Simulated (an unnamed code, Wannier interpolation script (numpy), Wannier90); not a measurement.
**Spin Hall response of CuI**

Aim: the intrinsic spin Hall conductivity of CuI and its change with filling.

Calculated with the unnamed code; PBEsol with U = 6 eV on Cu, plane waves, spinors with spin–orbit coupling; Wannier interpolation.

The database entry behind the starting cell differs from later determinations by our own check (about 0.15 % long (mineral sample)), so it need not match the best structure at ambient conditions.

## (1) The structure

It takes space group F-43m (No. 216, cubic). The conventional cell has a = 6.063 Å, b = 6.063 Å, c = 6.063 Å, α = 90.00°, β = 90.00°, γ = 90.00°. Cu has 4 I at 2.63 Å nearest. Nearest to I lie 4 Cu at 2.63 Å. Farther neighbours and most contacts between anions are not listed.

Coordinates:

```cif
data_structure
_symmetry_space_group_name_H-M 'F-43m'
_symmetry_Int_Tables_number 216
_cell_length_a 6.0630
_cell_length_b 6.0630
_cell_length_c 6.0630
_cell_angle_alpha 90.000
_cell_angle_beta 90.000
_cell_angle_gamma 90.000
_cell_volume 222.88
loop_
_atom_site_label
_atom_site_type_symbol
_atom_site_symmetry_multiplicity
_atom_site_Wyckoff_symbol
_atom_site_fract_x
_atom_site_fract_y
_atom_site_fract_z
_atom_site_occupancy
Cu1 Cu 4 d 0.25000 0.25000 0.75000 1
I1 I 4 a 0.00000 0.00000 0.00000 1
```

The cell is taken from the Crystallography Open Database. 

## (2) SCF on spinors

Without spin–orbit coupling the anomalous Hall conductivity of a collinear magnet vanishes, so the run uses two-component states. It also sets the energy scale for the windows of the Wannier step. With the coupling on, the direction of the moments lowers the symmetry and decides which components may be finite. A path through the zone is solved too, as a test for the model.

Starting order: parallel moments, majority spin along (0.00, 1.00, 0.00).

File input.yaml:

```yaml
crystal:
  lattice:
    - [0.0, 3.0315, 3.0315]
    - [3.0315, 0.0, 3.0315]
    - [3.0315, 3.0315, 0.0]
  atoms:
    - { symbol: Cu, position: [0.25, 0.25, 0.25], spin: 1.0, spin_axis: [0.0, 1.0, 0.0] }
    - { symbol: I, position: [0.0, 0.0, 0.0] }
kpoints:
  mp_grid: { grid: [6, 6, 6] }
  band_path:
    path:
      - [0.0, 0.0, 0.0]
      - [-0.5, -0.5, 0.0]
      - [-0.375, -0.375, 0.25]
      - [-0.375, 0.0, 0.375]
      - [0.0, 0.0, 0.0]
      - [0.0, 0.0, 0.5]
    npoints: 15
scf:
  occupations: { method: fermi_dirac, width: 0.05 }
  n_extra_bands: 4
  max_iter: 120
hamiltonian:
  xc: pbesol
  pseudopotentials: { kind: nc_fr }
  hubbard: { sites: [{ species: Cu, l: d, u_eff: 6.0 }] }
magnetization:
  noncollinear: true
  spin_orbit: true
basis:
  ecutwfc: 1000.0
output:
  write_bands: true
  eigenvalues: true
checkpoint:
  write: ck
```

Command:

```console
$ dft run input.yaml --threads 2 --pin off --max-ram 6144MiB --backend cpu --events-out ev --progress --plain --runs-dir out
```

Numbers of over 12 decimals in the logs are rounded to 6 here.

Output:

```text
Warning: basis.ecutwfc = 1000 eV is below the records' recommended 1251.723767 eV, and the density's cutoff is lower with it unless basis.ecutrho_ratio is high enough to keep the records' density cutoff: compare with a run at a higher cutoff
scf.n_extra_bands = 4 over 26 filled bands (N_el = 26.0): the run solves 30 bands
Engine: dft, aarch64-unknown-linux-gnu
Pseudopotentials: kind: nc_fr
Pseudopotential: Cu, nc_fr, valence charge 19, recommended cutoff 1251.723767 eV (normal), Cu.nc_fr.paw (PseudoDojo's, or run here from an input of PseudoDojo's: the run reads no file of this project's for it)
Pseudopotential: I, nc_fr, valence charge 7, recommended cutoff 952.398519 eV (normal), I.nc_fr.paw (PseudoDojo's, or run here from an input of PseudoDojo's: the run reads no file of this project's for it)
Functional definition: PBEsol
  exchange = pbesol_x
  correlation = pbesol_c
Crystal: 2 atoms, lattice volume = 55.719 Å³
Basis set: ecut = 1000 eV, 4015 PW (Γ)
Bands: 30, of which v1, the nominal top of the filled ones, is band 26 counted from 1 (25 counted from 0)
Symmetry: 4 space group operations + 4 with time reversal
Magnetic group: BNS 119.319 (UNI 979), of the structure as read, at distance tolerance 3.8e-5 Å
k-points: 41 of 216 (time reversal used)
Projection manifold: j_resolved (fully-relativistic pseudo-atomic orbitals)
Non-local potential: Cu, projectors of the file, l = 0: 2, l = 1: 4, l = 2: 4
Non-local potential: I, projectors of the file, l = 0: 2, l = 1: 4, l = 2: 4, l = 3: 4
Initial density: superposition of atomic densities (chi_scale 0.1, normalization cell, long waves kept (reshape's long-wave potential 0.00 eV rms))
Starting moments: Σ|m| = 1 μB on 1 of 2 sites
Initial wavefunctions: pseudopotential atomic-orbital guess
Functional: x = pbesol(κ = 0.804, μ = 0.123457), c = pbesol(β = 0.046)
SCF iter   1: F=—  HF=-5507.205000 eV  |F-HF|=—  |Δ(HF+E_count)|=         —  Δρ=1.08e-1  dr2=9.07e-1  dr2_m=1.49e0  ethr=3.10e-3  |M|=5.71e-4 ∫|m|=1.17e-1 μB  |m|>n=0.0e0 m-floor=0.0e0 τ_xc=0.0e0 mc-row=0.0e0  β_m=0.30  ⟨swp⟩=9.5  Hψ=7370  notcnv=0
preconditioner: auto → none  [insulator: Δε(μ)=1.349 eV  Ē_g=9.345 eV  σ=0.050 eV  W_gap=1.00  n_scr=14 (ndim 8)  ℏωp=21.1 eV  f_vac=0.066  D(μ)=0.00/eV (n_scr^D=0)  ε∞_Penn≈6.1]
SCF iter   2: F=—  HF=-5507.116629 eV  |F-HF|=—  |Δ(HF+E_count)|=   8.84e-2  Δρ=7.65e-2  dr2=6.83e-2  dr2_m=7.47e-1  ethr=3.10e-3  |M|=5.77e-4 ∫|m|=1.07e-1 μB  |m|>n=0.0e0 m-floor=0.0e0 τ_xc=5.3e-6 mc-row=0.0e0  β_m=0.30  ⟨swp⟩=3.0  Hψ=2465  notcnv=0
SCF iter   3: F=—  HF=-5507.183388 eV  |F-HF|=—  |Δ(HF+E_count)|=   6.68e-2  Δρ=5.56e-2  dr2=1.90e-2  dr2_m=3.95e-1  ethr=2.63e-4  |M|=1.75e-4 ∫|m|=8.06e-2 μB  |m|>n=0.0e0 m-floor=0.0e0 τ_xc=3.9e-6 mc-row=0.0e0  β_m=0.30  ⟨swp⟩=2.1  Hψ=1857  notcnv=0
SCF iter   4: F=—  HF=-5507.221428 eV  |F-HF|=—  |Δ(HF+E_count)|=   3.80e-2  Δρ=4.06e-2  dr2=1.18e-3  dr2_m=2.11e-1  ethr=7.32e-5  |M|=1.08e-4 ∫|m|=5.85e-2 μB  |m|>n=0.0e0 m-floor=0.0e0 τ_xc=2.2e-6 mc-row=0.0e0  β_m=0.30  ⟨swp⟩=2.1  Hψ=2121  notcnv=0
SCF iter   5: F=—  HF=-5507.243061 eV  |F-HF|=—  |Δ(HF+E_count)|=   2.16e-2  Δρ=2.96e-2  dr2=4.74e-5  dr2_m=1.12e-1  ethr=4.52e-6  |M|=6.24e-5 ∫|m|=4.38e-2 μB  |m|>n=0.0e0 m-floor=0.0e0 τ_xc=1.3e-6 mc-row=0.0e0  β_m=0.30  ⟨swp⟩=2.0  Hψ=1943  notcnv=0
SCF iter   6: F=—  HF=-5507.254140 eV  |F-HF|=—  |Δ(HF+E_count)|=   1.11e-2  Δρ=2.16e-2  dr2=9.08e-6  dr2_m=5.93e-2  ethr=1.82e-7  |M|=3.30e-5 ∫|m|=3.28e-2 μB  |m|>n=0.0e0 m-floor=0.0e0 τ_xc=8.4e-7 mc-row=0.0e0  β_m=0.30  ⟨swp⟩=3.2  Hψ=2968  notcnv=0
Mixer restart at iter 6: flushing history
spin-set hold released at iteration 6 (site moments contracting): the magnetisation degrees of freedom join the quasi-Newton model from the next iteration; the mixer history was flushed
SCF iter   7: F=—  HF=-5507.259934 eV  |F-HF|=—  |Δ(HF+E_count)|=   5.79e-3  Δρ=1.57e-2  dr2=4.28e-6  dr2_m=3.16e-2  ethr=3.49e-8  |M|=1.54e-5 ∫|m|=2.46e-2 μB  |m|>n=0.0e0 m-floor=0.0e0 τ_xc=5.7e-7 mc-row=0.0e0  β_m=0.65  ⟨swp⟩=3.0  Hψ=2920  notcnv=0
SCF iter   8: F=—  HF=-5507.266226 eV  |F-HF|=—  |Δ(HF+E_count)|=   6.29e-3  Δρ=3.47e-4  dr2=5.34e-7  dr2_m=1.54e-5  ethr=1.65e-8  |M|=1.29e-5 ∫|m|=2.70e-3 μB  |m|>n=0.0e0 m-floor=0.0e0 τ_xc=3.5e-8 mc-row=0.0e0  β_m=0.82  ⟨swp⟩=5.0  Hψ=4282  notcnv=0
SCF iter   9: F=—  HF=-5507.266242 eV  |F-HF|=—  |Δ(HF+E_count)|=   1.62e-5  Δρ=1.12e-4  dr2=1.59e-6  dr2_m=1.61e-6  ethr=3.85e-10  |M|=3.99e-6 ∫|m|=1.00e-3 μB  |m|>n=0.0e0 m-floor=0.0e0 τ_xc=9.3e-9 mc-row=0.0e0  β_m=0.91  ⟨swp⟩=6.9  Hψ=5328  notcnv=0
SCF iter  10: F=—  HF=-5507.266246 eV  |F-HF|=—  |Δ(HF+E_count)|=   4.33e-6  Δρ=1.78e-4  dr2=1.17e-5  dr2_m=5.40e-8  ethr=2.06e-9  |M|=6.53e-7 ∫|m|=2.23e-4 μB  |m|>n=0.0e0 m-floor=0.0e0 τ_xc=7.3e-10 mc-row=0.0e0  β_m=0.62  ⟨swp⟩=3.0  Hψ=2988  notcnv=0  recentre
SCF iter  11: F=—  HF=-5507.266243 eV  |F-HF|=—  |Δ(HF+E_count)|=   3.11e-6  Δρ=1.08e-5  dr2=1.02e-9  dr2_m=1.50e-8  ethr=3.85e-10  |M|=3.22e-7 ∫|m|=1.37e-4 μB  |m|>n=0.0e0 m-floor=0.0e0 τ_xc=4.0e-10 mc-row=0.0e0  β_m=0.81  ⟨swp⟩=2.5  Hψ=4773  notcnv=0
SCF iter  12: F=—  HF=-5507.266243 eV  |F-HF|=—  |Δ(HF+E_count)|=   3.23e-8  Δρ=8.41e-7  dr2=6.55e-10  dr2_m=8.48e-11  ethr=3.94e-12  |M|=3.24e-8 ∫|m|=1.18e-5 μB  |m|>n=0.0e0 m-floor=0.0e0 τ_xc=7.8e-12 mc-row=0.0e0  β_m=0.71  ⟨swp⟩=4.1  Hψ=3812  notcnv=0
SCF iter  13: F=-5507.266243 eV  HF=-5507.266243 eV  |F-HF|=1.73e-11  |Δ(HF+E_count)|=  7.37e-11  Δρ=2.73e-7  dr2=5.33e-12  dr2_m=9.58e-12  ethr=2.52e-12  |M|=1.27e-8 ∫|m|=3.20e-6 μB  |m|>n=0.0e0 m-floor=0.0e0 τ_xc=3.4e-14 mc-row=0.0e0  ⟨swp⟩=3.0  Hψ=3196  notcnv=0
WARN: the starting moments were not kept: the SCF closed with an absolute magnetisation of 3.2e-6 μB, where they sum to 1 μB in size (1 site). That is at most 0.1 of that sum. Measured as dr2_m measures the in/out step, that magnetisation stands 1.0e-12 eV from none, at or under the dr2_threshold of 1.0e-7 eV: it is no larger than a step whose dr2_m would equal this threshold. The system may hold no moment; this SCF  [...]
SCF 1 converged in 13 iterations: F = -5507.266243 eV  dr2 = 5.33e-12
NSCF: frozen V_eff on 76 k-points
SCF converged after 13 iterations
Magnetization: |M| = 0.0000 μB,  M = (+0.0000, -0.0000, -0.0000) μB
Absolute magnetization: 0.0000 μB (∫|m|)
  site 0: m = (+0.0000, +0.0000, +0.0000) μB, |m| = 0.0000 μB  (R = 1.08 Å)
  site 1: m = (+0.0000, +0.0000, -0.0000) μB, |m| = 0.0000 μB  (R = 1.08 Å)
Free energy (F): -5507.266243 eV
Harris-Foulkes:  -5507.266243 eV  (|F-HF|=1.73e-11)
Internal energy: -5507.266243 eV  (E = F + TS)
E sigma→0 (E₀):  -5507.266243 eV
Fermi energy:    6.918054 eV
--- Per-component energies (eV) ---
  E_band       = -551.497427
  E_kinetic    = 2466.146014
  E_local      = -6390.957628  (includes V_loc(G=0)·N_el)
  E_nonlocal   = -862.615019
  E_hartree    = 2503.565509
  E_xc         = -737.988639
  E_vxc        = -741.662494  (∫ρ·V_xc dr)
  E_hubbard    = 0.153302  (on-site DFT+U / exact-exchange correction)
  E_vhub       = -29.539292  (the Hubbard potential's part of the band-sum identity)
  E_ewald      = -2485.569782
  E_smearing   = -0.000000  (= −TS)
  E_closure    = -0.000000  (closes the sum)
  Σ components = -5507.266243   (vs F -5507.266243, Δ=0.00e0)
--- Hubbard shell moments (per corrected site; Tr N, ν in electrons; μ in μ_B) ---
  shell 0: Tr N=9.9486  μ_S=(+0.0000, +0.0000, +0.0000)  μ_L=(-0.0000, +0.0000, -0.0000)  μ=(-0.0000, +0.0000, +0.0000)  ν=0.0006 (axis n/a)
--- Band table (eV; the first three rows and the last of 41) ---
  k-point 0: bands = [... 22 lower, 6.0661, 6.0661, 6.0661, 6.0661, 7.7337, 7.7337, 11.5053, 11.5053]
  k-point 1: bands = [... 22 lower, 5.3679, 5.3679, 5.8111, 5.8376, 8.6837, 8.6837, 11.5008, 11.5008]
  k-point 2: bands = [... 22 lower, 4.9069, 4.9069, 5.3777, 5.4056, 8.8695, 8.8695, 12.1283, 12.1283]
  k-point 40: bands = [... 22 lower, 3.2250, 3.3506, 3.7535, 3.8113, 10.3486, 10.4603, 10.5495, 10.6760]
Occupation matrices written to <dir>
```

Run time: 66 s. Hardware: 2 threads of Arm Neoverse V2, shared host; peak memory 1.1 GiB; 2.2 min of CPU time.

Reading the cycles: dr2 is the Hartree energy of the density residual (eV), the measure of convergence; HF is the Harris–Foulkes estimate of the energy, which meets the free energy F at convergence.

This step gave:

| Quantity | Value |
| --- | --- |
| Fermi energy | 6.918 eV |
| gap, the smaller of mesh and path | 1.668 eV |
| magnetization | 0 μB |

The spin moment about the atom, smooth weight 0.5 Å wide vanishes on all atoms.

The moments are lost.

The cutoff lies under the one recommended for these potentials, to save time; total energies need not be converged at it.

## (3) The Wannier set

The dense sums are done on a tight-binding model made from this coarse mesh. The frozen window covers the Fermi energy, where the model has to be best; the outer window reaches high to give the trial orbitals states to project on.

Trial orbitals: Cu 4s, Cu 3d, I 5s and I 5p (20 spinor functions). The windows are counted from 6.90 eV, midway between the highest filled and the lowest empty state of the run before: outer to 10.0 eV above it, frozen to 0.5 eV.

input.yaml, the sections that differ from step 2:

```yaml
kpoints:
  mp_grid: { grid: [6, 6, 6] }
checkpoint:
  read: ck
  post_process_only: true
output:
  wannier:
    kmesh: [4, 4, 4]
    projections:
      - { species: Cu, l: s, shell: 4 }
      - { species: Cu, l: d, shell: 3 }
      - { species: I, l: s, shell: 5 }
      - { species: I, l: p, shell: 5 }
    seedname: w
    disentanglement: { window: [-7.5, 16.9], frozen_window: [-7.5, 7.38] }
# crystal, scf, hamiltonian, magnetization, basis: as in step 2
```

Output:

```text
[...]
davidson cushion auto → off  (block headroom 4 ≥ Hubbard manifold empty extent 0; pin scf.eigensolver.cushion to override)
Crystal: 2 atoms, lattice volume = 55.719 Å³
Basis set: ecut = 1000 eV, 4015 PW (Γ)
Bands: 30, of which v1, the nominal top of the filled ones, is band 26 counted from 1 (25 counted from 0)
[... 1 set-up line left out ...]
[...]
k-points: 41 of 216 (time reversal used)
Projection manifold: j_resolved (fully-relativistic pseudo-atomic orbitals)
[...]
Stability of the state it starts from, as read at its close in the noncollinear treatment: not read negative (Ritz values of 1 − χ₀K, real part plus size of imaginary part, from 0.74 to 0.82, by its mixing steps under the symmetry group of the SCF that read it)
Starting moments: Σ|m| = 1 μB on 1 of 2 sites; this step starts from the density that it was given
[...]
NSCF: frozen V_eff on 41 k-points
SCF 1: post-processed at a frozen density
[...]
WARN: eigensolver did not converge (k=0): 2 band(s) unlocked after 20 sweeps at ethr=1.29e-12 eV (storage-precision floor; scheduled 1.00e-12 eV) (lowest unlocked band 28, counted from 0; max residual 6.96e-4 eV among the unlocked bands, 6.96e-4 eV over every band; other slots of this pass that fall short are told together in one closing line; warning suppressed until the next SCF loop or pass starts)
WARN: eigensolver did not converge in 7 slots of this pass, the one above among them; of largest residual over every band (k=1): 2 band(s) unlocked (lowest unlocked band 28, counted from 0; max residual 2.34e-2 eV among the unlocked bands, 2.34e-2 eV over every band); of lowest unlocked band (k=0): band 28
the Wannier pass solved 18 of the 64 points of its mesh, and has the states at the others by symmetry: states obtained by the crystal's operations at points that were solved too leave a residual of 4.87e-13 eV (read by the count's bands and the next), within 8.33e-6 eV
[...]
post-processed at a frozen density (a non-self-consistent diagonalisation pass)
Frozen density: held to its close (this run's Kohn–Sham map moves it by 1.002 times the closing residual that it is held to, a close tighter than 2.5e-8 e/Å³ being held as that figure; up to 4 times is held)
Magnetization: |M| = 0.0000 μB,  M = (+0.0000, -0.0000, -0.0000) μB
Absolute magnetization: 0.0000 μB (∫|m|)
  site 0: m = (+0.0000, +0.0000, +0.0000) μB, |m| = 0.0000 μB  (R = 1.08 Å)
  site 1: m = (-0.0000, +0.0000, -0.0000) μB, |m| = 0.0000 μB  (R = 1.08 Å)
Free energy (F): -5507.266243 eV
[...]
Internal energy: -5507.266243 eV  (E = F + TS)
E sigma→0 (E₀):  -5507.266243 eV
Fermi energy:    6.918054 eV
[...]
--- Hubbard shell moments (per corrected site; Tr N, ν in electrons; μ in μ_B) ---
  shell 0: Tr N=9.9486  μ_S=(+0.0000, +0.0000, +0.0000)  μ_L=(+0.0000, +0.0000, -0.0000)  μ=(+0.0000, +0.0000, -0.0000)  ν=0.0006 along (+0.000, +1.000, +0.000)
--- Band table (eV; the first three rows and the last of 41) ---
  k-point 0: bands = [... 22 lower, 6.0661, 6.0661, 6.0661, 6.0661, 7.7337, 7.7337, 11.5053, 11.5053]
  k-point 1: bands = [... 22 lower, 5.3679, 5.3679, 5.8111, 5.8376, 8.6837, 8.6837, 11.5008, 11.5008]
  k-point 2: bands = [... 22 lower, 4.9069, 4.9069, 5.3777, 5.4056, 8.8695, 8.8695, 12.1283, 12.1283]
  k-point 40: bands = [... 22 lower, 3.2250, 3.3506, 3.7535, 3.8113, 10.3486, 10.4603, 10.5495, 10.6760]
```

Run time: 51 s. Hardware: 2 threads; peak memory 0.85 GiB.

The run warns that some states missed the solver's threshold; the test on the path below shows whether that reached the model.

The run wrote the overlaps, projections and energies for the next step.

## (4) Sums over the zone

The spin Berry curvature peaks sharply where spin–orbit coupling splits states near the Fermi energy, so the sum is repeated on finer meshes, and a temperature smooths the occupation step.

A script picks the subspace from the projections, lowers the spread by a short descent, and takes spin and orbital operators from the orthonormalised projections. Pairs of states closer than 0.02 eV are damped in the spin and orbital sums (the key broadening serves the optics alone). Meshes are rounded to multiples of the Wannier mesh, and the results are averaged over the point group, which imposes its zeros and equalities. The tops of the windows are set anew from the energies on the Wannier mesh. Vectors are given as (σ_yz, σ_zx, σ_xy). The axis is that of the majority spin, which the programs print as a positive magnetization (up less down electrons); the magnetic moment of electrons points against their spin, so papers that count along it give the other sign.

File berry.in:

```
seed = w
model = projections
fermi_energy = 6.89991
temperature = 300
threads = 2
meshes = 28 28 28  60 60 60  88 88 88
reduce_mesh = true
outer_window = -7.5 15.46
frozen_window = -7.5 7.63
subspace_iterations = 15
spread_steps = 150
start = atomic
broadening = 0.1
plane = -0.5 -0.5 -0.0  1 0 0  0 1 0
plane_points = 61
bands_file = bands.tsv
path = 0 0 0  -0.5 -0.5 0  -0.375 -0.375 0.25  -0.375 -0 0.375  0 0 0  -0 0 0.5
check_window = 1.57
```

Command:

```console
$ python berry.py berry.in
```

Output:

```text
Wannier interpolation of Berry-phase quantities

 bands 40, functions 20, k-points 64 (4 4 4), neighbours 8
 states in the outer window: 22 to 30; frozen: 18 to 18
 subspace: Omega_I = 20.4892 A^2 after 15 iterations; least singular value of the projections 4.09e-01; spread descent 14 steps; share on the trial orbitals 0.9915
 total spread 26.5370 A^2
   n      centre (A)                     spread (A^2)
   1    1.5158    1.5157    1.5157     2.8281
   2    1.5157    1.5157    1.5157     2.8281
   3    1.5158    1.5157    1.5158     0.5078
   4    1.5157    1.5157    1.5157     0.5078
   5    1.5158    1.5158    1.5157     0.5262
   6    1.5157    1.5158    1.5158     0.5262
[...]
sums are averaged over 48 operations of the point group (24 with time reversal)

 bands on the path within 1.57 eV of the Fermi level: miss against the run's own, r.m.s. 221.6 meV, largest 575 meV (184 levels)
 model ready after 1 s

 anomalous Hall conductivity at the Fermi level (S/cm)
   mesh            T = 0: yz          zx          xy    |  T: yz          zx          xy       seconds   points summed
   28   28   28          0.0         0.0         0.0  |         0.0         0.0         0.0       7.8     21952
   60   60   60          0.0         0.0         0.0  |         0.0         0.0         0.0       2.8      7680
   88   88   88          0.0         0.0         0.0  |         0.0         0.0         0.0       7.5     20992
 mesh 28 28 28: spin Hall z:xy x:yz y:zx      -6.3      -6.3      -6.3; orbital     -19.6     -19.6     -19.6; Nernst   0.000   0.000   0.000
 mesh 60 60 60: spin Hall z:xy x:yz y:zx      -6.3      -6.3      -6.3; orbital     -19.6     -19.6     -19.6; Nernst   0.000   0.000   0.000
 mesh 88 88 88: spin Hall z:xy x:yz y:zx      -6.3      -6.3      -6.3; orbital     -19.6     -19.6     -19.6; Nernst   0.000   0.000   0.000
 largest part removed by the averaging on the shifted mesh 28 28 28 (noise of model and mesh): ahc 0, shc 0, ohc 0

 at the Fermi level, T = 300 K: states below 18.000, density of states 0.000 /eV a cell
[...]
plasma energies xx yy zz (eV):    0.000    0.000    0.000
[...]
spin Hall conductivity ((hbar/e) S/cm); rows current, columns field
   x         0.0        0.0        0.0
             0.0        0.0       -6.3
             0.0        6.3        0.0
   y         0.0        0.0        6.3
             0.0        0.0        0.0
            -6.3        0.0        0.0
   z         0.0       -6.3        0.0
             6.3        0.0        0.0
             0.0        0.0        0.0
 orbital (atom-centred) Hall conductivity ((hbar/e) S/cm); rows current, columns field
   x         0.0        0.0        0.0
             0.0        0.0      -19.6
             0.0       19.6        0.0
   y         0.0        0.0       19.6
             0.0        0.0        0.0
           -19.6        0.0        0.0
   z         0.0      -19.6        0.0
            19.6        0.0        0.0
             0.0        0.0        0.0
[...]
curvature map on 61 x 61 points: largest |Omega| x y z (A^2)        1.1        1.1        0.0

 done after 20 s
```

Wall time 21 s (2 threads); peak memory 0.14 GiB.

The model misses the run's bands near the Fermi energy by more than 50 meV r.m.s. or 400 meV, so its sums are not taken as properties.

Numbers from this step:

* least singular value of the projections: 0.4088
* miss along the path near the Fermi energy, r.m.s.: 0.2216 eV
* miss along the path near the Fermi energy, largest: 0.5747 eV

## (5) Outcome

| Quantity | Value |
| --- | --- |
| Hall conductivities | none obtained |

What this shows: No Hall value is taken from this chain: the model missed its limits, as told above.

[Logs and program files are shortened in this print: banners, set-up blocks, solver, clock and traceback lines can be left out without a mark of their own.]

[Logs are printed without paths, hosts, clocks, repeated set-up lines and the standing remarks that a program may print on its own settings, such as how far it seeks lower states.]

[Hosts, paths, dates, database ids (printed as entryN), source tags and the programs' standing remarks are cut or masked in the printed files.]

[Where a cell is said to come from a database of computed structures, the database is the Materials Project.]

[Lattice constants of own cells that a recipe calls measured were typed without a cited source.]

[This study's Quantum ESPRESSO runs used version 7.5.]
